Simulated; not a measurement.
# Bands by layer and vacuum level of monolayer T-SnSe2, part 2 of 3

Wanted: the bands by layer, the work function or ionisation potential, and valence spectra of monolayer T-SnSe2.

DFT, PBEsol, plane-wave PAW, default files, scalar-relativistic (the session's first sound run).

So far, gap on the k-mesh (eV): step 2 (the crystal that the slab is cut from) 0.648.

### 4. Layer-resolved bands, DOS and potential

The main run: bands along the zone's path, the projected DOS and the planar potential.

input.yaml reads:

```yaml
crystal:
  lattice:
    - [3.8110000001, 0.0, 0.0]
    - [-1.9055000001, 3.3004228139, 0.0]
    - [0.0, 0.0, 18.055728]
  atoms:
    - { symbol: Se, position: [0.3333333333, 0.6666666667, 0.5874391363] }
    - { symbol: Sn, position: [0.0, 0.0, 0.5] }
    - { symbol: Se, position: [0.6666666667, 0.3333333333, 0.4125608637] }
kpoints:
  mp_grid: { grid: [12, 12, 1] }
scf:
  occupations: { method: fermi_dirac, width: 0.02 }
  n_extra_bands: 8
hamiltonian:
  xc: pbesol
  pseudopotentials: { kind: paw }
output:
  forces: true
  write_potential: true
  volumetric_format: []
  efg: { contact_densities: true }
  dos:
    projected: true
    de: 0.05
    e_range: [-30, 12]
    method: { smearing: { sigma: 0.12, scheme: gaussian } }
  eigenstates:
    kpoints:
      - [0.33333333, 0.33333333, 0.0]
      - [0.31666667, 0.31666667, 0.0]
      - [0.3, 0.3, 0.0]
      - [0.28333333, 0.28333333, 0.0]
      - [0.26666667, 0.26666667, 0.0]
      - [0.25, 0.25, 0.0]
      # [... 40 more points ...]
      - [0.36666667, 0.26666667, 0.0]
      - [0.35, 0.3, 0.0]
    e_range: [-8.0, 6.0]
    unfold:
      supercell_matrix: [[1, 0, 0], [0, 1, 0], [0, 0, 1]]
      layers:
        axis: 3
        edges: [0.191024, 0.43442, 0.46677, 0.53323, 0.56558, 0.808976]
```

Launch:

```console
> dft run input.yaml --threads 4 --pin off --max-ram 10240MiB --backend cpu --events-out ev --progress --plain --runs-dir out
```

Numbers of over 12 decimals in the logs are rounded to 6 here.

Log:

```text
[...]
Crystal: 3 atoms, lattice volume = 227.103 Å³
Basis set: ecut = 420 eV, 4429 PW (Γ), exchange–correlation on 54×54×250 points (8 copies of the dense FFT grid, shifted against one another)
Bands: 31, of which v1, the nominal top of the filled ones, is band 23 counted from 1 (22 counted from 0)
Symmetry: 12 space group operations
[...]
k-points: 19 of 144
[...]
SCF iter   1: F=—  HF=-16799.162979 eV  |F-HF|=—  |Δ(HF+E_count)|=         —  Δρ=1.53e-3  dr2=5.82e-3  ethr=1.77e-3  ⟨swp⟩=8.4  Hψ=2977  notcnv=0
[...]
SCF iter   8: F=-16799.161642 eV  HF=-16799.161642 eV  |F-HF|=6.70e-9  |Δ(HF+E_count)|=   1.79e-8  Δρ=5.65e-7  dr2=5.79e-10  ethr=2.90e-11  ⟨swp⟩=9.7  Hψ=3759  notcnv=0
SCF 1 converged in 8 iterations: F = -16799.161642 eV  dr2 = 5.79e-10
[...]
SCF converged after 8 iterations
an eigenvalue changed by more than its tolerance at an iteration that met the thresholds in force, so the SCF went on 1 time: the last check found none over its tolerance
Free energy (F): -16799.161642 eV
[...]
Internal energy: -16799.161642 eV  (E = F + TS)
E sigma→0 (E₀):  -16799.161642 eV
Fermi energy:    -0.889416 eV
[...]
--- Forces (eV/Å), atoms counted from 1 ---
  atom   1  Se     0.00000000     0.00000000     0.05042507
  atom   2  Sn     0.00000000    -0.00000000     0.00000000
  atom   3  Se    -0.00000000    -0.00000000    -0.05042507
  max |Σ_I F_I| component: 6.94e-18 eV/Å
[...]
atom   1  Se V_zz =    -8.093009   η = 0.0000   by run symmetry: allowed
            electrostatic potential = -4700.801423 V   contact ρ = 262406.583330 e/Å³
  atom   2  Sn V_zz =    -0.566669   η = 0.0000   by run symmetry: allowed
            electrostatic potential = -8160.294799 V   contact ρ = 1234540.058606 e/Å³
  atom   3  Se V_zz =    -8.093009   η = 0.0000   by run symmetry: allowed
            electrostatic potential = -4700.801423 V   contact ρ = 262406.583330 e/Å³
--- Band table (eV; the first three rows and the last of 19) ---
  k-point 0: bands = [... 19 lower, -1.7726, -1.7726, -1.3645, -1.3645, 0.3434, 1.7371, 3.3212, 3.3212, ... 4 higher]
  k-point 1: bands = [... 19 lower, -2.3775, -2.0168, -1.7479, -1.2946, 0.7461, 2.2013, 3.1584, 3.4922, ... 4 higher]
  k-point 2: bands = [... 19 lower, -2.5656, -2.4598, -2.2539, -1.2921, 1.0084, 2.5485, 3.6655, 3.8940, ... 4 higher]
  k-point 18: bands = [... 19 lower, -5.0326, -4.6466, -2.1582, -2.1582, 0.5823, 4.0059, 4.0059, 5.3907, ... 4 higher]
```

It took 4.8 s on 4 threads of Intel Xeon Platinum 8488C (Sapphire Rapids), shared host; peak memory 0.7 GiB.

This step gave:

```yaml
free_energy: -16799.1616 eV
gap_on_the_k_mesh: 0.7787 eV
share_of_occupied_states_in_no_projected_shell: 0.0049 of the occupied states in the window
ionisation_potential_upper_face: 6.028 eV
upper_vacuum_level_less_the_lowest_empty_level_kohn_sham_affinity: 5.250 eV
ionisation_potential_lower_face: 6.028 eV
```

A(k,E), total over k along the path and E. Zero: valence-band maximum.

Values in eV⁻¹, 12 rows by 16 columns, each cell a mean:
```
1.31 0.99 1.13 1.72 1.62 1.46 1.74 1.65 1.67 0.79 0.68 0.88 0.77 1.14 1.54 1.41
0.05 0.07 0.10 0.14 0.68 1.21 0.41 0.81 0.95 0.85 0.81 0.83 0.84 0.33 0.06 0.05
0.08 0.10 0.20 0.55 0.78 0.51 0.79 0.52 0.62 0.17 0.06 0.05 0.05 0.05 0.06 0.08
0.83 0.82 0.73 0.39 0.19 0.57 0.89 0.82 0.39 0.79 0.72 0.17 0.09 0.47 0.84 0.83
0.07 0.07 0.08 0.08 0.11 0.22 0.38 0.35 0.30 0.20 0.30 0.83 0.90 0.50 0.09 0.07
1.24 0.95 0.94 1.39 1.83 2.27 3.27 2.86 1.61 1.49 1.62 1.65 1.65 1.63 1.30 1.29
0.57 0.88 1.27 1.27 1.41 2.01 0.92 1.32 2.14 1.71 0.87 0.37 0.30 0.26 0.53 0.51
0.30 0.90 0.81 1.24 1.20 0.10 0.05 0.07 0.52 0.76 1.08 1.56 1.64 1.65 1.01 0.30
2.33 1.68 1.44 0.60 0.06 0.03 0.03 0.03 0.05 0.45 0.82 0.28 0.13 0.20 1.22 2.32
0.14 0.16 0.09 0.05 0.05 0.06 0.06 0.06 0.06 0.05 0.12 0.69 0.84 0.82 0.50 0.14
0.04 0.05 0.12 0.67 0.84 0.84 0.82 0.83 0.84 0.80 0.31 0.06 0.06 0.05 0.05 0.04
0.76 0.82 0.78 0.23 0.05 0.04 0.03 0.04 0.04 0.09 0.59 0.83 0.81 0.80 0.79 0.76
```
Columns: k along the path (Å⁻¹) from 0 to 2.60; rows upwards: E (eV) from -7.30 to 5.37.

A(k,E), top over k along the path and E. Zero: valence-band maximum.

Values in eV⁻¹, 12 rows by 16 columns, each cell a mean:
```
0.33 0.26 0.29 0.43 0.39 0.29 0.31 0.31 0.36 0.19 0.19 0.26 0.23 0.31 0.39 0.36
0.01 0.02 0.03 0.03 0.16 0.27 0.08 0.17 0.21 0.21 0.20 0.21 0.22 0.09 0.02 0.01
0.03 0.03 0.06 0.16 0.21 0.13 0.18 0.12 0.16 0.04 0.02 0.01 0.01 0.01 0.02 0.03
0.29 0.27 0.23 0.11 0.05 0.15 0.21 0.20 0.10 0.21 0.20 0.05 0.03 0.14 0.27 0.28
0.02 0.02 0.02 0.03 0.03 0.07 0.12 0.11 0.10 0.07 0.09 0.24 0.26 0.15 0.03 0.02
0.41 0.31 0.31 0.46 0.61 0.74 1.04 0.91 0.53 0.50 0.54 0.56 0.57 0.56 0.44 0.43
0.19 0.30 0.43 0.41 0.42 0.58 0.29 0.40 0.63 0.50 0.24 0.11 0.09 0.08 0.18 0.17
0.09 0.27 0.23 0.32 0.32 0.03 0.02 0.02 0.14 0.21 0.32 0.43 0.44 0.44 0.29 0.09
0.63 0.43 0.37 0.16 0.02 0.01 0.01 0.01 0.01 0.12 0.22 0.07 0.03 0.05 0.31 0.63
0.04 0.04 0.02 0.01 0.01 0.02 0.02 0.02 0.01 0.01 0.03 0.19 0.23 0.22 0.13 0.04
0.01 0.01 0.02 0.14 0.20 0.21 0.21 0.21 0.20 0.18 0.06 0.01 0.01 0.01 0.01 0.01
0.10 0.12 0.14 0.05 0.01 0.01 0.01 0.01 0.01 0.02 0.11 0.14 0.14 0.13 0.11 0.10
```
Columns: k along the path (Å⁻¹) from 0 to 2.60; rows upwards: E (eV) from -7.30 to 5.37.

A(k,E), middle over k along the path and E. Zero: valence-band maximum.

Values in eV⁻¹, 12 rows by 16 columns, each cell a mean:
```
0.42 0.32 0.37 0.49 0.45 0.51 0.64 0.60 0.52 0.22 0.16 0.20 0.17 0.26 0.48 0.46
0.01 0.02 0.03 0.04 0.17 0.29 0.11 0.19 0.22 0.18 0.14 0.13 0.12 0.05 0.02 0.01
0.02 0.02 0.04 0.12 0.16 0.09 0.14 0.09 0.12 0.04 0.01 0.01 0.01 0.01 0.01 0.02
0.16 0.16 0.15 0.08 0.04 0.10 0.17 0.15 0.08 0.18 0.17 0.04 0.02 0.10 0.17 0.16
0.01 0.01 0.01 0.01 0.01 0.02 0.04 0.03 0.02 0.02 0.05 0.18 0.20 0.11 0.01 0.01
0.15 0.11 0.10 0.13 0.17 0.23 0.37 0.32 0.16 0.14 0.16 0.16 0.16 0.16 0.15 0.16
0.07 0.09 0.12 0.14 0.20 0.30 0.11 0.18 0.31 0.26 0.17 0.07 0.05 0.04 0.06 0.06
0.04 0.13 0.16 0.29 0.24 0.02 0.01 0.01 0.11 0.14 0.18 0.32 0.36 0.37 0.18 0.04
0.48 0.40 0.33 0.12 0.01 0.01 0.01 0.01 0.01 0.10 0.18 0.06 0.03 0.04 0.28 0.47
0.03 0.03 0.02 0.01 0.01 0.02 0.02 0.02 0.02 0.01 0.03 0.14 0.16 0.16 0.10 0.03
0.01 0.01 0.04 0.23 0.28 0.28 0.27 0.28 0.28 0.27 0.11 0.02 0.01 0.01 0.01 0.01
0.30 0.31 0.28 0.08 0.02 0.01 0.01 0.01 0.01 0.03 0.20 0.29 0.29 0.29 0.30 0.30
```
Columns: k along the path (Å⁻¹) from 0 to 2.60; rows upwards: E (eV) from -7.30 to 5.37.

Peaks of A(k,E) at the labelled points: for each region the eleven nearest the zero at most, each over 6 % of that point's highest, and the highest may be left out; weight and spread sum the levels within three half widths or 0.3 eV, so near peaks share levels. Peaks of the spectral function, the first 40 of 61 rows:

| point | weight on | E (eV) | A (1/eV) | weight near the peak | rms spread of levels (eV) |
| --- | --- | --- | --- | --- | --- |
| K | total | -7.22 | 3.181 | 1 | 0 |
| K | total | -3.74 | 6.575 | 2 | 0 |
| K | total | -3.36 | 3.601 | 1 | 0 |
| K | total | -0.86 | 6.337 | 2 | 0 |
| K | total | 1.88 | 3.179 | 1 | 0 |
| K | total | 5.3 | 6.358 | 2 | 0 |
| K | top | -7.22 | 0.405 | 0.127 | 0 |
| K | top | -3.74 | 1.648 | 0.497 | 0 |
| K | top | -3.36 | 1.129 | 0.322 | 0 |
| K | top | -0.86 | 2.12 | 0.669 | 0 |
| K | top | 1.88 | 1.105 | 0.348 | 0 |
| K | top | 5.3 | 1.624 | 0.511 | 0 |
| K | middle | -7.22 | 1.264 | 0.398 | 0 |
| K | middle | -3.74 | 1.699 | 0.53 | 0 |
| K | middle | -3.38 | 0.31 | 0.062 | 0 |
| K | middle | -0.86 | 0.786 | 0.247 | 0 |
| K | middle | 1.88 | 0.618 | 0.194 | 0 |
| K | middle | 5.3 | 2.062 | 0.649 | 0 |
| Γ | total | -5.66 | 3.165 | 1 | 0 |
| Γ | total | -1.14 | 3.389 | 1 | 0 |
| Γ | total | -0.48 | 6.811 | 2 | 0 |
| Γ | total | -0.08 | 6.768 | 2 | 0 |
| Γ | total | 1.64 | 3.235 | 1 | 0 |
| Γ | total | 3.02 | 3.234 | 1 | 0 |
| Γ | total | 4.62 | 6.387 | 2 | 0 |
| Γ | top | -5.66 | 0.825 | 0.26 | 0 |
| Γ | top | -1.14 | 1.056 | 0.312 | 0 |
| Γ | top | -0.48 | 2.079 | 0.607 | 0 |
| Γ | top | -0.08 | 2.287 | 0.681 | 0 |
| Γ | top | 1.64 | 0.739 | 0.227 | 0 |
| Γ | top | 3.02 | 0.706 | 0.218 | 0 |
| Γ | top | 4.62 | 1.064 | 0.33 | 0 |
| Γ | middle | -5.66 | 1.06 | 0.335 | 0 |
| Γ | middle | -1.14 | 0.397 | 0.117 | 0 |
| Γ | middle | -0.48 | 0.886 | 0.265 | 0 |
| Γ | middle | -0.08 | 0.621 | 0.178 | 0 |
| Γ | middle | 1.64 | 0.638 | 0.198 | 0 |
| Γ | middle | 3.02 | 0.579 | 0.178 | 0 |
| Γ | middle | 4.62 | 2.58 | 0.816 | 0 |
| M | total | -7.1 | 3.166 | 1 | 0 |

The DOS has structure finer than the step of the table below, so its rows give means over 1 eV, whole bins alone (the curve runs from -23.0 to 7.03 eV). Peaks (eV: height): total -21.1: 38.0, -11.7: 5.17, -0.8: 5.37, 5.4: 5.61; Se 4p -2.5: 2.51, -1.1: 3.67, -0.8: 5.10, -0.5: 4.63; Se 4s -11.7: 4.62; Sn 5p -4.1: 0.648, -2.6: 0.837, 4.4: 1.69, 5.4: 2.36; Sn 5s -7.1: 1.33, -6.2: 0.465, 1.9: 0.774, 2.3: 0.529.

Table of DOS by E, zero at the valence-band maximum; means over each step; values in states/eV/cell:

| E (eV) | total | Se 4p | Se 4s | Sn 5p | Sn 5s | Sn 4d |
| --- | --- | --- | --- | --- | --- | --- |
| -22 | 6.0e-5 | 0 | 0 | 0 | 0 | 5.9e-5 |
| -21 | 10.00 | 0.0222 | 0.0158 | 0.00228 | 2.5e-4 | 9.96 |
| -20 | 0 | 0 | 0 | 0 | 0 | 0 |
| -19 | 0 | 0 | 0 | 0 | 0 | 0 |
| -18 | 0 | 0 | 0 | 0 | 0 | 0 |
| -17 | 0 | 0 | 0 | 0 | 0 | 0 |
| -16 | 0 | 0 | 0 | 0 | 0 | 0 |
| -15 | 0 | 0 | 0 | 0 | 0 | 0 |
| -14 | 0.104 | 0.00408 | 0.0677 | 0.00370 | 0.0280 | 0 |
| -13 | 0.857 | 0.0341 | 0.568 | 0.111 | 0.142 | 5.5e-4 |
| -12 | 2.84 | 0.0251 | 2.36 | 0.375 | 0.0612 | 0.0148 |
| -11 | 0.198 | 9.3e-4 | 0.179 | 0.0128 | 0.00338 | 0.00179 |
| -10 | 0 | 0 | 0 | 0 | 0 | 0 |
| -9 | 0 | 0 | 0 | 0 | 0 | 0 |
| -8 | 1.0e-4 | 3.4e-5 | 0 | 0 | 6.5e-5 | 0 |
| -7 | 1.13 | 0.386 | 0.0931 | 0.00107 | 0.647 | 9.1e-4 |
| -6 | 0.855 | 0.290 | 0.196 | 4.1e-4 | 0.363 | 4.6e-4 |
| -5 | 0.0694 | 0.0385 | 0.00518 | 0.0215 | 0.00337 | 0 |
| -4 | 1.46 | 0.898 | 0.0562 | 0.481 | 0.00213 | 0.00151 |
| -3 | 1.73 | 1.17 | 0.0584 | 0.468 | 0.0182 | 0.00190 |
| -2 | 1.96 | 1.45 | 0.0491 | 0.427 | 0.0151 | 0.00190 |
| -1 | 3.31 | 3.08 | 0.0227 | 0.141 | 0.0163 | 0.0101 |
| 0 | 1.48 | 1.42 | 0.00381 | 0.0237 | 0.00169 | 0.00558 |
| 1 | 0.538 | 0.315 | 0.00398 | 0.0151 | 0.177 | 3.6e-4 |
| 2 | 1.45 | 0.885 | 0.0112 | 0.0406 | 0.467 | 5.2e-4 |
| 3 | 0.0724 | 0.0139 | 0.0106 | 0.0382 | 0.00485 | 0 |
| 4 | 1.13 | 0.240 | 0.108 | 0.668 | 0.00669 | 8.6e-5 |
| 5 | 2.95 | 0.787 | 0.102 | 1.49 | 0.00364 | 1.7e-4 |
| 6 | 3.55 | 0.600 | 0.0421 | 0.989 | 0.00429 | 1.1e-4 |

Simulated valence spectra by photon energy, shown to 13 eV, since a deeper line would dwarf them at some energies; the 100 % can be that line's tail at the edge; this run's widths, added to any smearing of the DOS itself: Gaussian 0.3 eV, Lorentzian 0.1 eV plus 0.03 an eV of depth. Table of intensity by binding energy, zero at the valence-band maximum; values in % of the maximum within 13 eV:

| binding energy (eV) | 21.2 eV | 40.8 eV | 250 eV | 1486.7 eV | 9251.7 eV |
| --- | --- | --- | --- | --- | --- |
| -1.0 | 1.10 | 1.36 | 1.40 | 1.49 | 0.468 |
| -0.5 | 2.69 | 2.96 | 3.00 | 3.09 | 0.911 |
| 0.0 | 27.8 | 27.9 | 27.9 | 27.9 | 7.45 |
| 0.5 | 95.0 | 94.9 | 94.9 | 94.8 | 25.7 |
| 1.0 | 80.5 | 80.9 | 81.0 | 81.4 | 23.2 |
| 1.5 | 29.8 | 30.9 | 30.8 | 31.9 | 10.4 |
| 2.0 | 37.0 | 39.0 | 38.7 | 40.7 | 14.3 |
| 2.5 | 51.3 | 54.6 | 54.6 | 57.8 | 21.5 |
| 3.0 | 31.7 | 34.4 | 34.3 | 36.8 | 14.4 |
| 3.5 | 24.2 | 26.7 | 26.9 | 29.0 | 11.7 |
| 4.0 | 26.8 | 29.5 | 29.2 | 31.9 | 12.9 |
| 4.5 | 13.0 | 14.9 | 15.0 | 16.5 | 7.12 |
| 5.0 | 2.59 | 3.73 | 4.58 | 4.95 | 3.02 |
| 5.5 | 4.49 | 8.01 | 12.9 | 13.4 | 11.6 |
| 6.0 | 7.45 | 14.1 | 24.2 | 24.9 | 23.3 |
| 6.5 | 7.78 | 14.7 | 24.7 | 25.6 | 24.6 |
| 7.0 | 10.7 | 19.1 | 31.2 | 32.7 | 31.5 |
| 7.5 | 2.84 | 5.57 | 8.79 | 9.34 | 8.50 |
| 8.0 | 0.749 | 2.09 | 3.12 | 3.42 | 2.61 |
| 8.5 | 0.406 | 1.64 | 2.44 | 2.72 | 1.90 |
| 9.0 | 0.274 | 1.62 | 2.49 | 2.78 | 1.93 |
| 9.5 | 0.205 | 1.80 | 2.95 | 3.26 | 2.38 |
| 10.0 | 0.162 | 2.26 | 4.04 | 4.38 | 3.48 |
| 10.5 | 0.133 | 3.38 | 6.77 | 7.17 | 6.31 |
| 11.0 | - | 7.62 | 17.4 | 17.9 | 17.4 |
| 11.5 | - | 30.3 | 74.6 | 75.6 | 77.6 |
| 12.0 | - | 35.2 | 84.6 | 86.3 | 88.4 |
| 12.5 | - | 20.7 | 47.7 | 49.1 | 49.8 |

Maxima picked by a test of local sharpness, so broad peaks and shoulders can be missing; peaks within 0.45 eV of a curve's cut are left out. Valence peaks, by row:

| photon energy (eV) | binding energy (eV) | height (% of the maximum within 13 eV) | main shell | its share (%) |
| --- | --- | --- | --- | --- |
| 21.2 | 6.947 | 10.84 | Se 4p | 99.65 |
| 21.2 | 5.847 | 7.683 | Se 4p | 99.08 |
| 21.2 | 3.997 | 26.91 | Se 4p | 85.71 |
| 21.2 | 2.397 | 53.4 | Se 4p | 90.82 |
| 21.2 | 0.6473 | 100 | Se 4p | 99.13 |
| 40.8 | 21.05 | 677.5 | Sn 4d | 99.9 |
| 40.8 | 11.75 | 39.03 | Se 4s | 82.86 |
| 40.8 | 6.947 | 19.45 | Se 4p | 54.18 |
| 40.8 | 5.897 | 14.39 | Se 4p | 51.52 |
| 40.8 | 3.997 | 29.72 | Se 4p | 75.74 |
| 40.8 | 2.397 | 56.64 | Se 4p | 83.53 |
| 40.8 | 0.6473 | 100 | Se 4p | 96.71 |
| 250 | 21.05 | 619 | Sn 4d | 99.82 |
| 250 | 11.75 | 95.82 | Se 4s | 93.8 |
| 250 | 6.947 | 31.82 | Sn 5s | 49.48 |
| 250 | 5.897 | 24.55 | Se 4s | 35.92 |
| 250 | 3.997 | 29.41 | Se 4p | 76.39 |
| 250 | 2.397 | 56.7 | Se 4p | 83.29 |
| 250 | 0.6473 | 100 | Se 4p | 96.53 |
| 1487 | 21.05 | 858.4 | Sn 4d | 99.87 |
| 1487 | 11.75 | 97.22 | Se 4s | 91.24 |
| 1487 | 6.947 | 33.28 | Sn 5s | 51.52 |
| 1487 | 5.897 | 25.26 | Se 4s | 34.44 |
| 1487 | 3.997 | 32.1 | Se 4p | 69.12 |
| 1487 | 2.397 | 59.85 | Se 4p | 77.92 |
| 1487 | 0.6473 | 100 | Se 4p | 95.33 |
| 9252 | 21.05 | 86.94 | Sn 4d | 99.02 |
| 9252 | 11.75 | 100 | Se 4s | 95.7 |
| 9252 | 6.947 | 32.16 | Sn 5s | 74.84 |
| 9252 | 5.947 | 23.4 | Sn 5s | 52.11 |
| 9252 | 3.997 | 12.93 | Se 4p | 44.67 |
| 9252 | 2.447 | 22.14 | Se 4p | 54.4 |
| 9252 | 0.6973 | 27.42 | Se 4p | 90.22 |

From the valence-band maximum. The planar mean, electrostatic potential by z:

z (Å), planar mean, electrostatic potential (eV) and a bar from the least value:
```
      0.0       6.03 ##############################
      0.5       6.03 ##############################
      1.0       6.03 ##############################
      1.5       6.03 ##############################
      2.0       6.03 ##############################
      2.5       6.03 ##############################
      3.0       6.03 ##############################
      3.5       6.03 ##############################
      4.0       6.03 ##############################
      4.5       6.02 ##############################
      5.0       6.00 ##############################
      5.5       5.91 ##############################
      6.0       5.46 ############################
      6.5       3.46 ######################
      7.0      -0.78 #########
      7.5      -2.19 #####
      8.0      -3.52 #
      8.5      -3.30 #
      9.0      -0.78 #########
      9.5      -3.01 ##
     10.0      -3.71 
     10.5      -2.31 ####
     11.0      -1.03 ########
     11.5       2.90 ####################
     12.0       5.37 ############################
     12.5       5.88 ##############################
     13.0       6.00 ##############################
     13.5       6.02 ##############################
     14.0       6.03 ##############################
     14.5       6.03 ##############################
     15.0       6.03 ##############################
     15.5       6.03 ##############################
     16.0       6.03 ##############################
     16.5       6.03 ##############################
     17.0       6.03 ##############################
     17.5       6.03 ##############################
```

Shapes are the site's partial DOS without matrix elements, which overweights lines from ligand s bands. Table of intensity by emission energy less the core level's binding energy, zero at the valence-band maximum; read off at these points; values in % of the unpolarised maximum:

| emission energy less the core level's binding energy (eV) | Se K-beta valence | Se K-beta valence, E along x | Se K-beta valence, E along y | Se K-beta valence, E along z | Se L3-N1 |
| --- | --- | --- | --- | --- | --- |
| -22.0 | 0.867 | 0.849 | 0.849 | 0.903 | 0.910 |
| -21.0 | 1.03 | 1.01 | 1.01 | 1.07 | 1.34 |
| -20.0 | 1.01 | 0.992 | 0.992 | 1.05 | 1.23 |
| -19.0 | 1.01 | 0.989 | 0.989 | 1.05 | 1.42 |
| -18.0 | 1.09 | 1.07 | 1.07 | 1.14 | 1.88 |
| -17.0 | 1.24 | 1.21 | 1.21 | 1.31 | 2.71 |
| -16.0 | 1.46 | 1.42 | 1.42 | 1.56 | 4.31 |
| -15.0 | 1.81 | 1.73 | 1.73 | 1.98 | 8.07 |
| -14.0 | 2.37 | 2.22 | 2.22 | 2.69 | 20.3 |
| -13.0 | 3.07 | 2.88 | 2.88 | 3.44 | 51.9 |
| -12.0 | 3.53 | 3.43 | 3.43 | 3.74 | 98.1 |
| -11.0 | 3.99 | 3.99 | 3.99 | 3.98 | 49.0 |
| -10.0 | 5.01 | 5.14 | 5.14 | 4.76 | 15.2 |
| -9.0 | 7.15 | 7.51 | 7.51 | 6.42 | 7.42 |
| -8.0 | 11.6 | 12.5 | 12.5 | 9.72 | 5.67 |
| -7.0 | 18.6 | 19.8 | 19.8 | 16.1 | 8.95 |
| -6.0 | 23.7 | 23.5 | 23.5 | 24.3 | 11.7 |
| -5.0 | 31.7 | 32.2 | 32.2 | 30.7 | 5.85 |
| -4.0 | 49.0 | 51.0 | 51.0 | 45.2 | 5.39 |
| -3.0 | 68.6 | 68.7 | 68.7 | 68.3 | 5.45 |
| -2.0 | 85.7 | 82.0 | 82.0 | 93.2 | 4.32 |
| -1.0 | 99.8 | 89.7 | 89.7 | 120 | 2.60 |
| -0.9 | 99.9 | 89.6 | 89.6 | 121 | 2.47 |
| 0.0 | 75.2 | 69.9 | 69.9 | 85.6 | 1.29 |
| 1.0 | 36.3 | 34.6 | 34.6 | 39.7 | 0.729 |

(Part 2 of 3 ends here.)

[Logs are printed without paths, hosts, clocks, repeated set-up lines and the standing remarks that a program may print on its own settings, such as how far it seeks lower states.]

[Hosts, paths, dates, database ids (printed as entryN), source tags and the programs' standing remarks are cut or masked in the printed files.]

[Maps of the electrostatic potential energy from the program leave out the sawtooth potential of an applied field or a dipole correction, so their vacuum need not be flat; work functions include it.]
